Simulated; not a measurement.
# CeAg2Ge2: Hubbard U from linear response, part 2 of 2

Wanted: U for Ce in CeAg2Ge2 without fitting to experiment, with its cost and its spread between recipes.

functionals named at each step; plane waves, U on orthogonalised atomic orbitals unless named otherwise, collinear spin, no spin–orbit coupling.

So far, computed U (eV): step 4 (PBE, one cell) 5.19; step 5 (PBE, q-mesh 2×2×2) 5.75.

In doubt: a part-filled 4f shell, where there is one, can sit in one of many states, so energies may not be the lowest and differences between runs may mislead.

## (6) PBE, q-mesh 2×2×2

Level of this step: PBE with U on Ce f by linear response, ortho-atomic projectors.

This input is changed on purpose, to see how the response run answers a poor choice.

File input.yaml:

```yaml
crystal:
  lattice:
    - [-2.15, 2.15, 5.49]
    - [2.15, -2.15, 5.49]
    - [2.15, 2.15, -5.49]
  atoms:
    - { symbol: Ce, position: [0.0, 0.0, 0.0], spin: 1.1 }
    - { symbol: Ag, position: [0.75, 0.25, 0.5] }
    - { symbol: Ag, position: [0.25, 0.75, 0.5] }
    - { symbol: Ge, position: [0.38, 0.38, 0.0] }
    - { symbol: Ge, position: [0.62, 0.62, 0.0] }
magnetization:
  spin_polarized: true
kpoints:
  mp_grid: { grid: [14, 14, 14] }
hamiltonian:
  xc: pbe
  hubbard:
    sites: [{ species: Ce, l: f, u_eff: linear-response }]
    projectors: ortho-atomic
    lr: { qmesh: [2, 2, 2], d_alpha: 0.05 }
scf:
  occupations: { method: fermi_dirac, width: 0.1 }
  max_iter: 100
output:
  eigenvalues: true
```

On the command line:

```bash
> dft run input.yaml --threads 4 --pin off --max-ram 8192MiB --backend cpu --events-out ev --progress --plain --runs-dir out
```

Numbers of over 12 decimals in the logs are rounded to 6 here.

Output:

```text
Error: inconsistent input (hamiltonian.hubbard.lr.d_alpha, hamiltonian.hubbard.lr.qmesh): on qmesh the responses are derivatives, which take no amplitude; drop d_alpha or qmesh
```

Wall time 0.05 s (4 threads of Arm Neoverse V2, shared host); peak memory 0.085 GiB.

The input was rejected at the start.

The program's message: “Error: inconsistent input (hamiltonian.hubbard.lr.d_alpha, hamiltonian.hubbard.lr.qmesh): on qmesh the responses are derivatives, which take no amplitude; drop d_alpha or qmesh”

The fault put into the input: d_alpha beside a q mesh.

## (7) PBE, shifted q-mesh 2×2×2

A mesh of wavevectors stands for a supercell in which the shifted site is farther from its images; shifted off q = 0, it leaves out the wavevector at which all images move together.

input.yaml, as its differences from that of step 6:

```diff
@@ -14,3 +14,3 @@
 kpoints:
-  mp_grid: { grid: [14, 14, 14] }
+  mp_grid: { grid: [12, 12, 12] }
 hamiltonian:
@@ -20,6 +20,5 @@
     projectors: ortho-atomic
-    lr: { qmesh: [2, 2, 2], d_alpha: 0.05 }
+    lr: { qmesh: [2, 2, 2], qmesh_shift: [0.5, 0.5, 0.5] }
 scf:
   occupations: { method: fermi_dirac, width: 0.1 }
-  max_iter: 100
 output:
```

Output:

```text
basis.fft_grid_basis auto: the FFT boxes are laid along the combinations [[1, 0, 1], [0, 1, 1], [0, 0, 1]] of the cell's own vectors, 4.300, 4.300 and 6.276 Å long. The dense box has 30×30×45 points. Along the cell's own vectors, as sized, it would have 45×45×45, 2.25 times as many. Of the 16 symmetry operations that the crystal satisfies within crystal.symmetry.tolerance (time reversal apart; of a slab, those that k [...]
Engine: dft, aarch64-unknown-linux-gnu
Pseudopotentials: kind: paw
[...]
NSCF: frozen V_eff on 163 k-points
NSCF: frozen V_eff on 1020 k-points
DFPT response loops at q = (0.25, -0.25, 0.25) (fractional): preconditioner auto → Kerker (q_TF=auto, 2.611 Å⁻¹) (partly filled bands, converged f_vac=0.001); β = 1.00, the filter's whole step (`scf.mixing.beta` (0.30) is not read by the response loops under this deck's `scf.mixing.preconditioner`; to damp them name `kerker` or `kerker_dos`, under which they read `scf.mixing.beta`, and type it under 1.00, their step now; both keys bind the ground state too); Broyden in place of MSR1
NSCF: frozen V_eff on 588 k-points
DFPT response loops at q = (0.25, 0.25, -0.25) (fractional): mixed as the last ones told, above
```

It took 19 min on 4 threads; peak memory 7 GiB.

The run was stopped unfinished when the time set aside for it ran out, so what it printed is not taken as a result.

## (8) PBE, one cell, self-consistent

The one-shot value comes from a state without U, which may be far from the corrected one. Cycling feeds each U back until it stands.

input.yaml, the sections that differ from step 7:

```yaml
kpoints:
  mp_grid: { grid: [9, 9, 9] }
hamiltonian:
  xc: pbe
  hubbard:
    sites: [{ species: Ce, l: f, u_eff: self-consistent }]
    projectors: ortho-atomic
    lr: { max_cycles: 12 }
# crystal, magnetization, scf, output: as in step 7
```

Output:

```text
[...]
LR-U cycle 1: input U_eff = [0.000] eV
Crystal: 5 atoms, lattice volume = 101.510 Å³
Basis set: ecut = 420 eV, 1995 PW (Γ), FFT grids on a1+a3, a2+a3, a3
Bands: 48, of which v1, the nominal top of the filled ones, is band 39 counted from 1 (38 counted from 0)
Symmetry: 16 space group operations
[...]
k-points: 75 of 729
[...]
k-point 1 ↑: bands = [... 35 lower, 12.2391, 12.5120, 12.9941, 13.5173, 14.0968, 15.5310, 16.1513, 16.2548, ... 5 higher]
  k-point 2 ↑: bands = [... 35 lower, 12.1653, 12.1948, 13.1236, 13.1421, 13.2811, 16.0015, 16.1538, 16.1939, ... 5 higher]
  k-point 74 ↓: bands = [... 35 lower, 13.0798, 13.7463, 14.4592, 14.9758, 15.8966, 16.1755, 16.3911, 16.6103, ... 5 higher]
Occupation matrices written to <dir>
[key lines of the parts left out:]
SCF converged after 25 iterations
Magnetization: 0.9971 μB (39.4985 up, 38.5015 down)
Free energy (F): -30348.050889 eV
Fermi energy:    14.453979 eV
```

Run time: 5.9 min. Hardware: 4 threads; peak memory 1.1 GiB; 23 min of CPU time.

U by cycle:

| cycle | U put in (eV) | largest change (eV) |
| --- | --- | --- |
| 1 | 0 | 5.2 |
| 2 | 5.19 | 2.1 |
| 3 | 3.05 | 0.79 |
| 4 | 3.84 | 0.32 |
| 5 | 3.52 | 0.12 |
| 6 | 3.64 | 0.048 |
| 7 | 3.59 | 0.019 |
| 8 | 3.61 | 0.0073 |

Site by site:

| site | electrons | χ₀ (1/eV) | χ (1/eV) | U (eV) |
| --- | --- | --- | --- | --- |
| Ce1 | 1.072 | -0.05538 | -0.04616 | 3.61 |

For Ce1 the on-site elements alone give 1/χ₀ − 1/χ = 3.61 eV, the inverses of the full matrices 3.61 eV, and the program reports 3.61 eV. The state, moments and gap printed next belong to the closing SCF at this U.

Read from the output:

```
magnetization  : 0.997 μB
final state    : ferromagnetic
largest moment : 0.991 μB
```

U on Ce is 3.61 eV here against 5.19 eV (-31 %) in the run that differs in self-consistency alone (PBE, one cell), at 3.1 times its CPU time. Both come from one cell, whose images are shifted too.

## (9) Comparison

| run | k-mesh | state of the response | U(Ce) (eV) | largest moment at that U (μB) | CPU time |
| --- | --- | --- | --- | --- | --- |
| PBE | 10×10×10 | - | 0 | 0.85 | 1.9 min |
| PBE, one cell | 9×9×9 | chosen order | 5.19 | 1.00 | 7.4 min |
| PBE, q-mesh 2×2×2 | 10×10×10 | chosen order | 5.75 | 1.00 | 50 min |
| PBE, one cell, self-consistent | 9×9×9 | chosen order | 3.61 | 0.99 | 23 min |

## (10) Summary of results

* U(Ce), one-shot value on the finest mesh: 5.75 eV
* U(Ce), self-consistent (one cell): 3.61 eV
* range of U(Ce) over these recipes: 3.61 to 5.75 eV

Linear response puts U for Ce in CeAg2Ge2 at 5.7 eV (PBE, q-mesh 2×2×2), and the recipes tried spread from 3.6 to 5.7 eV. The cheapest one-shot value (PBE, one cell) is 5.19 eV and that on the finest mesh (PBE, q-mesh 2×2×2) 5.75 eV, -10 % apart, at 6.7 times the CPU time. Iterating U to self-consistency took 8 cycles and ends at 3.61 eV, against 5.19 eV in one shot on the same sampling. The magnetic states on which the responses were measured: chosen order; 2 starts finished among the 2 run to choose the order. Open 4f shells have many stationary orbital fillings and no spin–orbit coupling acts here, so energy differences of a few meV can stem from the filling and not from the order.

[Logs and program files are shortened in this print: banners, set-up blocks, solver, clock and traceback lines can be left out without a mark of their own.]

[Logs are printed without paths, hosts, clocks, repeated set-up lines and the standing remarks that a program may print on its own settings, such as how far it seeks lower states.]

[Hosts, paths, dates, database ids (printed as entryN), source tags and the programs' standing remarks are cut or masked in the printed files.]

[Where a cell is said to come from a database of computed structures, the database is the Materials Project.]
